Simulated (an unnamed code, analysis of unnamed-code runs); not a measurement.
**Migration in MgIn2S4 (Fd-3m): V_S hop (3.8 Å), charge +2**

How high is the barrier when S changes place in MgIn2S4 (Fd-3m)? The case: V_S hop (3.8 Å), charge +2, in a cell of 56 host atoms with 1 S taken out.

Program: the unnamed code. Level of theory: plane-wave PAW DFT, PBEsol; nudged elastic band between two relaxed defect structures at fixed charge in a uniform background. Results are calculated unless marked as measured.

## 1. Set-up

The cell holds 55 atoms: 8 Mg, 16 In and 31 S. Cell: a = 10.758 Å, b = 10.758 Å, c = 10.758 Å, α = 90.0°, β = 90.0°, γ = 90.0°. It derives from MgIn2S4 (space group Fd-3m). Nearest the centre at fractional (0.625, 0.507, 0.243): In12 at 1.79 Å, S54 at 1.90 Å, Mg4 at 3.08 Å, Mg7 at 3.08 Å, S26 at 3.17 Å, S36 at 3.17 Å, In13 at 3.29 Å, In20 at 3.30 Å. The cell carries charge +2.

The cell's shortest repeat is 10.8 Å.

## 2. Relaxation of the start point, charge +2

The ends come first: from an unrelaxed start the top is counted from too high an energy, and the barrier comes out too low. Small random displacements break the symmetry of the ideal sites, so that the defect can distort if it gains by it. The charge of +2 is set by the electron count, and a uniform background keeps the cell neutral.

qp2.start/input.yaml reads:

```yaml
crystal:
  lattice:
    - [10.75817507, 0.0, 0.0]
    - [0.0, 10.75817507, 0.0]
    - [0.0, 0.0, 10.75817507]
  atoms:
    - { symbol: Mg, position: [0.0, 0.0, 0.5] }
    - { symbol: Mg, position: [0.0, 0.5, 0.0] }
    - { symbol: Mg, position: [0.5, 0.0, 0.0] }
    - { symbol: Mg, position: [0.5, 0.5, 0.5] }
    - { symbol: Mg, position: [0.25, 0.25, 0.75] }
    - { symbol: Mg, position: [0.25, 0.75, 0.25] }
    - { symbol: Mg, position: [0.75, 0.25, 0.25] }
    - { symbol: Mg, position: [0.75, 0.75, 0.75] }
    - { symbol: In, position: [0.125, 0.125, 0.125] }
    - { symbol: In, position: [0.125, 0.625, 0.625] }
    - { symbol: In, position: [0.625, 0.125, 0.625] }
    - { symbol: In, position: [0.625, 0.625, 0.125] }
    - { symbol: In, position: [0.375, 0.375, 0.125] }
    - { symbol: In, position: [0.375, 0.875, 0.625] }
    - { symbol: In, position: [0.875, 0.375, 0.625] }
    - { symbol: In, position: [0.875, 0.875, 0.125] }
    - { symbol: In, position: [0.375, 0.125, 0.375] }
    - { symbol: In, position: [0.375, 0.625, 0.875] }
    - { symbol: In, position: [0.875, 0.125, 0.875] }
    - { symbol: In, position: [0.875, 0.625, 0.375] }
    - { symbol: In, position: [0.125, 0.375, 0.375] }
    - { symbol: In, position: [0.125, 0.875, 0.875] }
    - { symbol: In, position: [0.625, 0.375, 0.875] }
    - { symbol: In, position: [0.625, 0.875, 0.375] }
    - { symbol: S, position: [0.38230708, 0.11769292, 0.61769292] }
    - { symbol: S, position: [0.38230708, 0.61769292, 0.11769292] }
    - { symbol: S, position: [0.88230708, 0.11769292, 0.11769292] }
    - { symbol: S, position: [0.88230708, 0.61769292, 0.61769292] }
    - { symbol: S, position: [0.36769292, 0.36769292, 0.36769292] }
    - { symbol: S, position: [0.36769292, 0.86769292, 0.86769292] }
    - { symbol: S, position: [0.86769292, 0.36769292, 0.86769292] }
    - { symbol: S, position: [0.86769292, 0.86769292, 0.36769292] }
    - { symbol: S, position: [0.36769292, 0.13230708, 0.13230708] }
    - { symbol: S, position: [0.36769292, 0.63230708, 0.63230708] }
    - { symbol: S, position: [0.86769292, 0.13230708, 0.63230708] }
    - { symbol: S, position: [0.86769292, 0.63230708, 0.13230708] }
    - { symbol: S, position: [0.11769292, 0.11769292, 0.88230708] }
    - { symbol: S, position: [0.11769292, 0.61769292, 0.38230708] }
    - { symbol: S, position: [0.61769292, 0.11769292, 0.38230708] }
    - { symbol: S, position: [0.61769292, 0.61769292, 0.88230708] }
    - { symbol: S, position: [0.38230708, 0.38230708, 0.88230708] }
    - { symbol: S, position: [0.38230708, 0.88230708, 0.38230708] }
    - { symbol: S, position: [0.88230708, 0.38230708, 0.38230708] }
    - { symbol: S, position: [0.88230708, 0.88230708, 0.88230708] }
    - { symbol: S, position: [0.13230708, 0.36769292, 0.13230708] }
    - { symbol: S, position: [0.13230708, 0.86769292, 0.63230708] }
    - { symbol: S, position: [0.63230708, 0.36769292, 0.63230708] }
    - { symbol: S, position: [0.63230708, 0.86769292, 0.13230708] }
    - { symbol: S, position: [0.13230708, 0.13230708, 0.36769292] }
    - { symbol: S, position: [0.13230708, 0.63230708, 0.86769292] }
    - { symbol: S, position: [0.63230708, 0.13230708, 0.86769292] }
    - { symbol: S, position: [0.11769292, 0.38230708, 0.61769292] }
    - { symbol: S, position: [0.11769292, 0.88230708, 0.11769292] }
    - { symbol: S, position: [0.61769292, 0.38230708, 0.11769292] }
    - { symbol: S, position: [0.61769292, 0.88230708, 0.61769292] }
total_charge: 2
basis:
  ecutwfc: 420
  xc_grid: 2
hamiltonian:
  xc: pbesol
kpoints:
  mp_grid: { grid: [1, 1, 1] }
scf:
  occupations: { method: fixed }
  max_iter: 150
output:
  forces: true
relax:
  f_tol: 0.015
  max_steps: 70
  random_displacement: { amplitude: 0.03, seed: 3783 }
```

The run is started by

```console
$ dft run input.yaml --threads 4 --pin off --max-ram 7536MiB --backend cpu --events-out ev --progress --plain --runs-dir out
```

Numbers of over 12 decimals in the logs are rounded to 6 here.

Log:

```text
[... repeated set-up lines and file paths are left out, and long positions are rounded to six places ...]
The last accepted step is kept in <dir> (removed where the run ends without a failure and the disk answers)
Engine: dft, x86_64-unknown-linux-gnu
Pseudopotentials: kind: paw
Pseudopotential: Mg, paw, valence charge 10, recommended cutoff 420 eV (normal), Mg.paw
Pseudopotential: In, paw, valence charge 13, recommended cutoff 420 eV (normal), In.paw
Pseudopotential: S, paw, valence charge 6, recommended cutoff 420 eV (normal), S.paw
Functional definition: PBEsol
  exchange = pbesol_x
  correlation = pbesol_c
Crystal: 55 atoms, lattice volume = 1245.133 Å³
Basis set: ecut = 420 eV, 24303 PW (Γ), exchange–correlation on 144×144×144 points (8 copies of the dense FFT grid, shifted against one another)
Bands: 291, of which v1, the nominal top of the filled ones, is band 236 counted from 1 (235 counted from 0)
Symmetry: 1 space group operations
k-points: 1
Non-local potential: Mg, projectors of the file, l = 0: 3, l = 1: 2, l = 2: 1
Non-local potential: In, projectors of the file, l = 0: 2, l = 1: 2, l = 2: 2, l = 3: 2
Non-local potential: S, projectors of the file, l = 0: 2, l = 1: 2, l = 2: 2
PAW form: soft (Blöchl's): semilocal exchange-correlation on the pseudo side does not see the compensation charge
PAW frozen core: Mg, regenerated for the run's functional, and the local potential with it (the file was generated under x = pbe(κ = 0.804, μ = 0.219515), c = pbe(β = 0.066725))
PAW frozen core: In, regenerated for the run's functional, and the local potential with it (the file was generated under x = pbe(κ = 0.804, μ = 0.219515), c = pbe(β = 0.066725))
PAW frozen core: S, regenerated for the run's functional, and the local potential with it (the file was generated under x = pbe(κ = 0.804, μ = 0.219515), c = pbe(β = 0.066725))
PAW one-centre angular grid: Mg, 110 points (default); XC on 64 Gauss nodes
PAW one-centre angular grid: In, 590 points (default); XC on 64 Gauss nodes
PAW one-centre angular grid: S, 110 points (default); XC on 64 Gauss nodes
Initial density: superposition of atomic densities (neutral atoms scaled as one to the charged cell's electrons: chi_scale 0, normalization atom), corrected by the library's trained network
Initial wavefunctions: pseudopotential atomic-orbital guess
Functional: x = pbesol(κ = 0.804, μ = 0.123457), c = pbesol(β = 0.046)
SCF iter   1: F=—  HF=-131191.841893 eV  |F-HF|=—  |Δ(HF+E_count)|=         —  Δρ=7.66e-3  dr2=2.10e0  ethr=1.77e-3  ⟨swp⟩=5.0  Hψ=823  notcnv=0  defer=51
preconditioner: auto → Resta (q_TF=auto, 2.321 Å⁻¹)  ε∞=3.6  [insulator: Δε(μ)=0.766 eV  Ē_g=13.112 eV  n_scr=250 (ndim 8)  ℏωp=21.3 eV  f_vac=0.027  ε∞_Penn≈3.6]
SCF iter   2: F=—  HF=-131191.294795 eV  |F-HF|=—  |Δ(HF+E_count)|=   5.47e-1  Δρ=3.13e-3  dr2=3.32e-1  ethr=4.45e-4  ⟨swp⟩=2.0  Hψ=394  notcnv=0  defer=52
SCF iter   3: F=—  HF=-131191.199654 eV  |F-HF|=—  |Δ(HF+E_count)|=   9.51e-2  Δρ=1.15e-3  dr2=4.34e-2  ethr=7.04e-5  ⟨swp⟩=3.0  Hψ=648  notcnv=0  defer=53
SCF iter   4: F=—  HF=-131191.193915 eV  |F-HF|=—  |Δ(HF+E_count)|=   5.74e-3  Δρ=3.40e-4  dr2=4.21e-3  ethr=9.19e-6  ⟨swp⟩=3.0  Hψ=472  notcnv=0  defer=53
SCF iter   5: F=—  HF=-131191.193690 eV  |F-HF|=—  |Δ(HF+E_count)|=   2.25e-4  Δρ=1.74e-4  dr2=1.09e-3  ethr=8.91e-7  ⟨swp⟩=2.0  Hψ=386  notcnv=0  defer=53
SCF iter   6: F=—  HF=-131191.193910 eV  |F-HF|=—  |Δ(HF+E_count)|=   2.20e-4  Δρ=5.34e-5  dr2=8.43e-5  ethr=2.31e-7  ⟨swp⟩=2.0  Hψ=344  notcnv=0  defer=53
SCF iter   7: F=—  HF=-131191.193949 eV  |F-HF|=—  |Δ(HF+E_count)|=   3.95e-5  Δρ=2.78e-5  dr2=2.73e-5  ethr=1.79e-8  ⟨swp⟩=2.0  Hψ=444  notcnv=0  defer=53
SCF iter   8: F=-131191.193951 eV  HF=-131191.193951 eV  |F-HF|=4.68e-7  |Δ(HF+E_count)|=   1.89e-6  Δρ=8.92e-6  dr2=2.29e-6  ethr=1.19e-9  ⟨swp⟩=3.0  Hψ=1001  notcnv=0
SCF 1 converged in 8 iterations: F = -131191.193951 eV  dr2 = 2.29e-6
  greatest PAW one-centre occupation: 1.000 electrons in one spin orbital (limit 2), on the Mg atom at site 2 (counted from 0), in its partial waves of l = 0
relax step   1: F+E_penalty+E_count = -131191.19395078 eV  Δ(F+E_penalty+E_count) = +0.000e0 eV  max|allowed force component| = 1.693e0 eV/Å  Δτ_max = 0.0000 Å  (8 SCF iters, dr2 threshold 5.63e-6 eV, accepted)
[... the SCF cycles and remarks between the steps are left out from here to the last step ...]
relax step   2: F+E_penalty+E_count = -131192.37631518 eV  Δ(F+E_penalty+E_count) = -1.182e0 eV  max|allowed force component| = 5.309e-1 eV/Å  Δτ_max = 0.1947 Å  (5 SCF iters, dr2 threshold 1.00e-4 eV, accepted)
relax step   3: F+E_penalty+E_count = -131192.69565564 eV  Δ(F+E_penalty+E_count) = -3.193e-1 eV  max|allowed force component| = 3.095e-1 eV/Å  Δτ_max = 0.1952 Å  (7 SCF iters, dr2 threshold 1.76e-5 eV, accepted)
relax step   4: F+E_penalty+E_count = -131192.80970411 eV  Δ(F+E_penalty+E_count) = -1.140e-1 eV  max|allowed force component| = 1.620e-1 eV/Å  Δτ_max = 0.1951 Å  (7 SCF iters, dr2 threshold 9.43e-6 eV, accepted)
relax step   5: F+E_penalty+E_count = -131192.85616620 eV  Δ(F+E_penalty+E_count) = -4.646e-2 eV  max|allowed force component| = 9.809e-2 eV/Å  Δτ_max = 0.1950 Å  (7 SCF iters, dr2 threshold 7.18e-6 eV, accepted)
relax step   6: F+E_penalty+E_count = -131192.87685308 eV  Δ(F+E_penalty+E_count) = -2.069e-2 eV  max|allowed force component| = 5.445e-2 eV/Å  Δτ_max = 0.1952 Å  (7 SCF iters, dr2 threshold 2.63e-6 eV, accepted)
relax step   7: F+E_penalty+E_count = -131192.88820353 eV  Δ(F+E_penalty+E_count) = -1.135e-2 eV  max|allowed force component| = 4.406e-2 eV/Å  Δτ_max = 0.1704 Å  (7 SCF iters, dr2 threshold 9.13e-7 eV, accepted)
relax step   8: F+E_penalty+E_count = -131192.89538839 eV  Δ(F+E_penalty+E_count) = -7.185e-3 eV  max|allowed force component| = 2.739e-2 eV/Å  Δτ_max = 0.1442 Å  (8 SCF iters, dr2 threshold 5.98e-7 eV, accepted)
relax step   9: F+E_penalty+E_count = -131192.89826881 eV  Δ(F+E_penalty+E_count) = -2.880e-3 eV  max|allowed force component| = 2.646e-2 eV/Å  Δτ_max = 0.1348 Å  (8 SCF iters, dr2 threshold 2.90e-7 eV, accepted)
relax step  10: F+E_penalty+E_count = -131192.89866187 eV  Δ(F+E_penalty+E_count) = -3.931e-4 eV  max|allowed force component| = 1.401e-2 eV/Å  Δτ_max = 0.0375 Å  (6 SCF iters, dr2 threshold 2.70e-7 eV, accepted)
iter 1 solved again at ethr=4.58e-11 eV; its pass at ethr=3.10e-3 eV (dr2=2.16e-7 eV) is discarded
SCF iter   1: F=—  HF=-131192.899675 eV  |F-HF|=—  |Δ(HF+E_count)|=         —  Δρ=2.64e-6  dr2=2.15e-7  ethr=4.58e-11  ⟨swp⟩=1.0  Hψ=638  notcnv=0  defer=51
SCF iter   2: F=—  HF=-131192.898662 eV  |F-HF|=—  |Δ(HF+E_count)|=   1.01e-3  Δρ=1.53e-6  dr2=8.87e-8  ethr=2.12e-11  ⟨swp⟩=3.0  Hψ=1048  notcnv=0
SCF iter   3: F=-131192.898662 eV  HF=-131192.898662 eV  |F-HF|=6.32e-8  |Δ(HF+E_count)|=   1.68e-7  Δρ=8.18e-7  dr2=3.03e-8  ethr=1.88e-11  ⟨swp⟩=2.0  Hψ=872  notcnv=0
SCF 11 converged in 3 iterations: F = -131192.898662 eV  dr2 = 3.03e-8
relax step  11: F+E_penalty+E_count = -131192.89866196 eV  Δ(F+E_penalty+E_count) = -8.807e-8 eV  max|allowed force component| = 1.401e-2 eV/Å  Δτ_max = 0.0000 Å  (3 SCF iters, accepted)
SCF converged after 3 iterations
Free energy (F): -131192.898662 eV
Harris-Foulkes:  -131192.898662 eV  (|F-HF|=6.32e-8)
Internal energy: -131192.898662 eV  (E = F + TS)
E sigma→0 (E₀):  -131192.898662 eV
Fermi energy:    5.744478 eV
--- Per-component energies (eV) ---
  E_band       = -3752.193674
  E_kinetic    = 7820.863282
  E_local      = -40424.181816  (includes V_loc(G=0)·N_el)
  E_nonlocal   = 7577.188835
  E_hartree    = 15573.876604
  E_xc         = -6598.765864
  E_vxc        = -4574.333440  (∫ρ·V_xc dr)
  E_paw        = -85760.658439  (= ΣΔE_a)
  E_vpaw       = -5299.491497  (= ΣTr[D̂ρ^β])
  E_aug_tail   = 0.000438  (compensation charges beyond the density's cutoff)
  E_ewald      = -29387.387468
  E_core_change = 6.165766  (= ΣΔE_core)
  E_smearing   = -0.000000  (= −TS)
  E_closure    = -0.000000  (closes the sum)
  E_deformation_potential = 25.295916  (in the stress; not in F)
  Σ components = -131192.898662   (vs F -131192.898662, Δ=0.00e0)
--- Forces (eV/Å), atoms counted from 1 ---
  atom   1  Mg     0.00207657     0.00229739    -0.00134310
  atom   2  Mg     0.00247345     0.00104958    -0.00209988
  [... 1 atom left out ...]
  atom   4  Mg    -0.00208328    -0.00031681     0.00009975
  [... 2 atoms left out ...]
  atom   7  Mg     0.00210743     0.00133579    -0.00336016
  [... 4 atoms left out ...]
  atom  12  In     0.00291055     0.00258920     0.00258449
  atom  13  In     0.00063985    -0.00040615     0.00349109
  [... 6 atoms left out ...]
  atom  20  In    -0.00280662     0.00279440    -0.00234529
  [... 5 atoms left out ...]
  atom  26  S      0.00010152     0.00217355     0.00427507
  [... 2 atoms left out ...]
  atom  29  S      0.00110681     0.00011507    -0.00679732
  [... 6 atoms left out ...]
  atom  36  S     -0.00652499     0.00489176     0.00459172
  [... 6 atoms left out ...]
  atom  43  S     -0.00441017     0.00069038     0.00136750
  [... 10 atoms left out ...]
  atom  54  S      0.00041997    -0.00030789     0.00351912
  [... 1 atom left out ...]
  max |Σ_I F_I| component: 7.10e-5 eV/Å
--- Relaxed structure (11 steps of the walk, 11 accepted, 0 SCFs on fresh bases) ---
  F+E_penalty+E_count = -131192.89866196 eV   max|allowed force component| = 1.401e-2 eV/Å
  atoms:
    - { symbol: Mg, position: [-0.002150, -0.001717, 0.501132] }
    - { symbol: Mg, position: [-0.002155, 0.499132, 0.001827] }
    [... 1 atom left out ...]
    - { symbol: Mg, position: [0.425453, 0.425962, 0.574273] }
    [... 2 atoms left out ...]
    - { symbol: Mg, position: [0.753637, 0.258618, 0.246068] }
    [... 4 atoms left out ...]
    - { symbol: In, position: [0.627004, 0.627477, 0.093408] }
    - { symbol: In, position: [0.374172, 0.374684, 0.117078] }
    [... 6 atoms left out ...]
    - { symbol: In, position: [0.906272, 0.627462, 0.372666] }
    [... 5 atoms left out ...]
    - { symbol: S, position: [0.388859, 0.617344, 0.114438] }
    [... 2 atoms left out ...]
    - { symbol: S, position: [0.366896, 0.367383, 0.364634] }
    [... 6 atoms left out ...]
    - { symbol: S, position: [0.860992, 0.631146, 0.138706] }
    [... 6 atoms left out ...]
    - { symbol: S, position: [0.885253, 0.389340, 0.382814] }
    [... 10 atoms left out ...]
    - { symbol: S, position: [0.616871, 0.389359, 0.114458] }
    [... 1 atom left out ...]
```

Run time: 33 s. Hardware: 4 threads of Intel Xeon 6975P-C (Granite Rapids), shared host; peak memory 1.4 GiB; 2 min of CPU time.

Relaxation path:

| step | energy less that of the first step (eV) | largest force component (eV/Å) |
| --- | --- | --- |
| 1 | 0.0000 | 1.6926 |
| 2 | -1.1824 | 0.5309 |
| 3 | -1.5017 | 0.3095 |
| 4 | -1.6158 | 0.1620 |
| 5 | -1.6622 | 0.0981 |
| 6 | -1.6829 | 0.0544 |
| 7 | -1.6943 | 0.0441 |
| 8 | -1.7014 | 0.0274 |
| 9 | -1.7043 | 0.0265 |
| 10 | -1.7047 | 0.0140 |
| 11 | -1.7047 | 0.0140 |

The atoms that moved most (Å, from the sites as typed, ahead of the random displacement, the mean shift of all atoms taken out):

| atom | dx | dy | dz | length |
| --- | --- | --- | --- | --- |
| Mg4 | -0.799 | -0.799 | 0.799 | 1.384 |
| In12 | 0.024 | 0.024 | -0.339 | 0.341 |
| In20 | 0.339 | 0.024 | -0.025 | 0.341 |
| In24 | 0.024 | 0.339 | -0.024 | 0.340 |
| S40 | -0.003 | -0.003 | -0.195 | 0.195 |
| S38 | 0.195 | -0.004 | 0.003 | 0.195 |
| S39 | -0.003 | 0.194 | 0.003 | 0.194 |
| Mg5 | -0.082 | -0.082 | 0.082 | 0.142 |

Neighbours of S54 at the end:

| atom | distance (Å) |
| --- | --- |
| Mg7 | 2.479 |
| In12 | 2.574 |
| In13 | 2.616 |
| In23 | 2.622 |
| S26 | 3.469 |
| S41 | 3.621 |
| S40 | 3.645 |
| S36 | 3.706 |

This step gave:

```
free energy                                                                                       : -131192.8987 eV
r.m.s. move of the farther half of the atoms                                                      : 0.07216 Å
largest move from the ideal geometry of this structure, a common shift of the far atoms taken out : 1.403 Å
```

The relaxation gained 1.705 eV and ended with a largest force component of 0.014 eV/Å.

[end of part 1 of 4]

[Logs are printed without paths, hosts, clocks, repeated set-up lines and the standing remarks that a program may print on its own settings, such as how far it seeks lower states.]

[Hosts, paths, dates, database ids (printed as entryN), source tags and the programs' standing remarks are cut or masked in the printed files.]
